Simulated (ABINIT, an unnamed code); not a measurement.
**H (I4/mmm): elastic constants by linear response**

How stiff is H (I4/mmm), and how do its ions respond?

Method: DFT LDA, scalar-relativistic, plane waves, PseudoDojo norm-conserving pseudopotentials, in ABINIT 10.8.3.

Most raw output is cut from this account.

## 1. The structure

It takes space group I4/mmm (No. 139, tetragonal). Conventional cell: a = 2.817 Å, b = 2.817 Å, c = 3.863 Å, α = 90.00°, β = 90.00°, γ = 90.00°. Nearest to H lie 1 H at 0.77 Å.

As a file:

```cif
data_structure
_symmetry_space_group_name_H-M 'I4/mmm'
_symmetry_Int_Tables_number 139
_cell_length_a 2.8170
_cell_length_b 2.8170
_cell_length_c 3.8628
_cell_angle_alpha 90.000
_cell_angle_beta 90.000
_cell_angle_gamma 90.000
_cell_volume 30.65
loop_
_atom_site_label
_atom_site_type_symbol
_atom_site_symmetry_multiplicity
_atom_site_Wyckoff_symbol
_atom_site_fract_x
_atom_site_fract_y
_atom_site_fract_z
_atom_site_occupancy
H1 H 4 e 0.00000 0.00000 0.90032 1
```

## 2. Relaxation

The harmonic expansion starts where the forces on the atoms vanish, and stress shifts the frequencies, so cell and atoms are relaxed with tight thresholds.

The starting cell comes from a relaxation made beforehand in the unnamed code (LDA, PseudoDojo NC).

File relax.abi:

```
# relaxation
ionmov 2
optcell 2
dilatmx 1.08
ntime 40
tolmxf 1.0d-05
tolvrs 1.0d-14
prtwf 0
prtden 0
chksymtnons 0

# basis, mesh and filling
ecut 31.0
ecutsm 0.5
ngkpt 10 10 10
nshiftk 1
shiftk 0.0 0.0 0.0
istwfk *1
occopt 1
nband 1
nstep 100
diemac 9.0
prtebands 0
prtgsr 0
useylm 1

# cell and atoms
acell 5.243133092 5.243133092 5.243133092
rprim 
    -0.5076560768 0.5076560768 0.6961110653
    0.5076560768 -0.5076560768 0.6961110653
    0.5076560768 0.5076560768 -0.6961110653
ntypat 1
znucl 1
natom 2
typat 1 1
xred 
    0.9003198833 0.9003198833 0.0
    0.0996801167 0.0996801167 0.0
pp_dirpath "./pseudo"
pseudos "H.upf"
```

On the command line:

```
> OMP_NUM_THREADS=1 mpirun -n 2 abinit relax.abi > relax.log
```

Little changed from the start: no atom moved by 0.005 Å and no cell edge by 0.1 %.

Read from the output:

| Quantity | Value |
| --- | --- |
| volume per atom | 7.652 Å³ |
| pressure | -3.94e-4 GPa |

## 3. Self-consistent run for the response

First-order wavefunctions inherit every error of the ground state, hence the very tight tolvrs. ecutsm smooths the kinetic energy at the cutoff, which the strain response needs since the basis changes with the cell.

File gs.abi:

```
# ground state
tolvrs 1.0d-16
prtden 1
prtwf 1

# basis, mesh and filling
ecut 31.0
ecutsm 0.5
ngkpt 12 12 12
nshiftk 1
shiftk 0.0 0.0 0.0
istwfk *1
occopt 1
nband 1
nstep 100
diemac 9.0
prtebands 0
prtgsr 0
useylm 1

# cell and atoms
acell 5.240713062 5.240713062 5.240713062
rprim 
    -0.5076069232 0.5076069232 0.6961827513
    0.5076069232 -0.5076069232 0.6961827513
    0.5076069232 0.5076069232 -0.6961827513
ntypat 1
znucl 1
natom 2
typat 1 1
xred 
    0.9002742729 0.9002742729 0.0
    0.0997257271 0.0997257271 0.0
pp_dirpath "./pseudo"
pseudos "H.upf"
```

On the command line:

```
> OMP_NUM_THREADS=1 mpirun -n 2 abinit gs.abi > gs.log
```

This step gave:

```yaml
pressure: -0.006578 GPa
```

The cell stands at -0.0066 GPa, close enough for phonons.

## 4. Empty bands

Empty bands on the ground state's density check that the gap assumed so far is there in this cell.

File gap.abi:

```
# empty bands on the ground state's density
iscf -2
getden_filepath "gso_DEN"
tolwfr 1.0d-12
nbdbuf 2
prtwf 0

# basis, mesh and filling
ecut 31.0
ecutsm 0.5
ngkpt 12 12 12
nshiftk 1
shiftk 0.0 0.0 0.0
istwfk *1
occopt 1
nband 5
nstep 100
diemac 9.0
prtebands 0
prtgsr 0
useylm 1

# cell and atoms
acell 5.240713062 5.240713062 5.240713062
rprim 
    -0.5076069232 0.5076069232 0.6961827513
    0.5076069232 -0.5076069232 0.6961827513
    0.5076069232 0.5076069232 -0.6961827513
ntypat 1
znucl 1
natom 2
typat 1 1
xred 
    0.9002742729 0.9002742729 0.0
    0.0997257271 0.0997257271 0.0
pp_dirpath "./pseudo"
pseudos "H.upf"
```

On the command line:

```
> OMP_NUM_THREADS=1 mpirun -n 2 abinit gap.abi > gap.log
```

Read from the output:

- gap on the k-mesh: 7.192 eV

In this cell the gap on the mesh is 7.2 eV, indirect (smallest direct 7.7 eV), so fixed occupations hold.

## 5. Zone-centre response

The derivative of the wavefunctions by k comes first, since the response to a field is built on it; then the field and the displacements that symmetry doesn't supply are solved at q = 0. Strain perturbations add the elastic tensor; with an inversion centre the piezoelectric one vanishes.

It reads the wavefunctions written in step 3.

File dfpt_gamma.abi:

```
ndtset 2

# common to the responses
getwfk_filepath "gso_WFK"
kptopt 2
nqpt 1
qpt 0.0 0.0 0.0
asr 0
chneut 0

# d/dk
rfelfd1 2
rfdir1 1 1 1
iscf1 -3
tolwfr1 1.0d-20

# displacements, field, strain
rfphon2 1
rfatpol2 1 2
rfdir2 1 1 1
rfelfd2 3
getddk2 1
rfstrs2 3
tolvrs2 1.0d-10
prtwf2 0

# basis, mesh and filling
ecut 31.0
ecutsm 0.5
ngkpt 12 12 12
nshiftk 1
shiftk 0.0 0.0 0.0
istwfk *1
occopt 1
nband 1
nstep 100
diemac 9.0
prtebands 0
prtgsr 0
useylm 1

# cell and atoms
acell 5.240713062 5.240713062 5.240713062
rprim 
    -0.5076069232 0.5076069232 0.6961827513
    0.5076069232 -0.5076069232 0.6961827513
    0.5076069232 0.5076069232 -0.6961827513
ntypat 1
znucl 1
natom 2
typat 1 1
xred 
    0.9002742729 0.9002742729 0.0
    0.0997257271 0.0997257271 0.0
pp_dirpath "./pseudo"
pseudos "H.upf"
```

On the command line:

```
> OMP_NUM_THREADS=1 mpirun -n 2 abinit dfpt_gamma.abi > dfpt_gamma.log
```

Read from the output:

```yaml
miss_of_the_charge_sum_rule: 4.22e-6 e
largest_acoustic_frequency_at_the_zone_centre_before_the_sum_rule: -0.3 cm⁻¹
highest_optical_zone_centre_mode_no_lo_to_term: 4075 cm⁻¹
lowest_optical_zone_centre_mode: 215.5 cm⁻¹
mean_high_frequency_dielectric_constant: 2.011
```

The Born charge (rows field, columns displacement), before the sum rule vanishes on all sites.

High-frequency dielectric tensor:

```
1.87 0.00 0.00
0.00 1.87 0.00
0.00 0.00 2.28
```

The acoustic modes at Γ come out as far as 0.3 cm⁻¹ from zero, where they should vanish, a small numerical error; the Born charges miss their sum rule by 4.2e-6 e, which is good.

## 6. Zone-centre analysis

anaddb reads the merged derivatives and imposes the acoustic sum rule. Relaxed-ion constants follow from the clamped ones, the internal strain and the force constants.

File anaddb.abi:

```
ddb_filepath "gamma_DDB"
output_file "anaddb.abo"
outdata_prefix "anaddb"
asr 1
chneut 1
enunit 2
eivec 1
nph1l 1
qph1l 0.0 0.0 0.0 1.0
dieflag 3
nph2l 3
qph2l 
    1.0 0.0 0.0 0.0
    0.0 0.0 1.0 0.0
    1.0 1.0 1.0 0.0
elaflag 3
instrflag 1
```

File mrgddb.in:

```
gamma_DDB
merged
2
dfpt_gammao_DS2_DDB
gso_DDB
```

On the command line:

```
> mrgddb < mrgddb.in > mrgddb.log
> OMP_NUM_THREADS=1 anaddb anaddb.abi > anaddb.log
```

Read from the output:

```
miss of the charge sum rule : 4.00e-6 e
```

No LO-TO term; unit eigenvectors of the mass-weighted matrix, from anaddb's displacements. Modes at Γ:

| mode | frequency (cm⁻¹) |
| --- | --- |
| 1 | 0.0 |
| 2 | 0.0 |
| 3 | 0.0 |
| 4 | 215.5 |
| 5 | 215.5 |
| 6 | 4075.4 |

Displacements in mode 4 (215.5 cm⁻¹), the largest set to 1:
```
H1   0.01 -1.00  0.00
H2  -0.01  1.00  0.00
```

Displacements in mode 6 (4075.4 cm⁻¹), the largest set to 1:
```
H1   0.00  0.00  1.00
H2   0.00  0.00 -1.00
```

The elastic tensors in this log are not taken as results: a check by finite strains did not confirm the stiffness within 3 %.

The rule moves no optical mode by more than 0.1 cm⁻¹.

## 7. Sum rules set otherwise (asr 0)

Without the rule the raw error of the acoustic modes shows.

anaddb.abi, as its differences from that of step 6:

```diff
@@ -3,4 +3,4 @@
 outdata_prefix "anaddb"
-asr 1
-chneut 1
+asr 0
+chneut 0
 enunit 2
```

mrgddb.in is that of step 6.

Zone-centre frequencies as printed; negative means imaginary. Modes:

| mode | frequency (cm⁻¹) |
| --- | --- |
| 1 | -0.3 |
| 2 | -0.3 |
| 3 | 0.28 |
| 4 | 215.5 |
| 5 | 215.5 |
| 6 | 4075 |

The elastic tensors in this log are not taken as results: a check by finite strains did not confirm the stiffness within 3 %.

## 8. Finite strains in the unnamed code

Finite strains of the cell give the same constants by another road.

This step: DFT LDA, scalar-relativistic, plane waves, PseudoDojo norm-conserving pseudopotentials (unnamed code).

File input.yaml:

```yaml
crystal:
  lattice:
    - [-1.4077289815, 1.4077289815, 1.9306998992]
    - [1.4077289815, -1.4077289815, 1.9306998992]
    - [1.4077289815, 1.4077289815, -1.9306998992]
  atoms:
    - { symbol: H, position: [0.9002742729, 0.9002742729, 0.0] }
    - { symbol: H, position: [0.0997257271, 0.0997257271, 0.0] }
kpoints:
  mp_grid: { grid: [12, 12, 12] }
hamiltonian:
  xc: lda
  pseudopotentials: { kind: nc, accuracy: standard }
scf:
  occupations: { method: fixed }
output:
  forces: true
  stress: true
  eigenvalues: true
basis:
  ecutwfc: 843.553
elastic:
  mode: relaxed_ion
```

On the command line:

```
> dft run input.yaml --threads 2 --pin off --max-ram 4096MiB --backend cpu --events-out ev --progress --plain --runs-dir out
```

The job ended after 1.9 min (2 threads; peak memory 0.36 GiB; 3.7 min of CPU time).

This step gave:

| Quantity | Value |
| --- | --- |
| pressure | 0.004650 GPa |

The Voigt bulk modulus by finite strains is 5.587 GPa.

## 9. Side by side

The two runs side by side. Further quantities:

| quantity | ABINIT | unnamed code |
| --- | --- | --- |
| C11 (GPa) | 14.07 | 12.14 |
| C12 (GPa) | 0.77 | 0.36 |
| C13 (GPa) | 4.47 | 3.78 |
| C22 (GPa) | 14.07 | 12.14 |
| C23 (GPa) | 4.47 | 3.78 |
| C33 (GPa) | 12.07 | 10.06 |
| C44 (GPa) | 6.5 | 6.08 |
| C55 (GPa) | 6.5 | 6.08 |
| C66 (GPa) | 3.26 | 2.77 |

## 10. What came out

| Quantity | Value |
| --- | --- |
| space group after relaxation | I4/mmm |
| volume per atom | 7.65 Å³ |
| highest optical zone-centre mode (no LO-TO term) | 4075 cm⁻¹ |
| lowest optical zone-centre mode | 215.5 cm⁻¹ |
| mean high-frequency dielectric constant | 2.01 |
| imaginary optical modes at the zone centre (no q mesh in this session) | none |

**Reading.** The stiffness from the strain response is not confirmed: its largest constant differs from that of finite strains by 14 % of its own size. Second strain derivatives feel the plane waves at the cutoff, so a narrow ecutsm at a modest cutoff spoils them while phonons stay sound. By finite strains the bulk modulus in this cell is 5.587 GPa. At the LDA level the optical modes of H (I4/mmm) at the zone centre run from 216 to 4075 cm⁻¹. These are harmonic frequencies at zero temperature: anharmonic shifts and linewidths and thermal expansion are left out. The unnamed code warns that the cutoff lies 16 % under the one recommended for these files. The structure comes from a database by way of an earlier relaxation and need not be the phase that is stable at ambient conditions.

[Host names and launcher messages were left out of these logs when they were recorded.]

[Logs are printed without paths, hosts, clocks, repeated set-up lines and the standing remarks that a program may print on its own settings, such as how far it seeks lower states.]

[Hosts, paths, dates, database ids (printed as entryN), source tags and the programs' standing remarks are cut or masked in the printed files.]
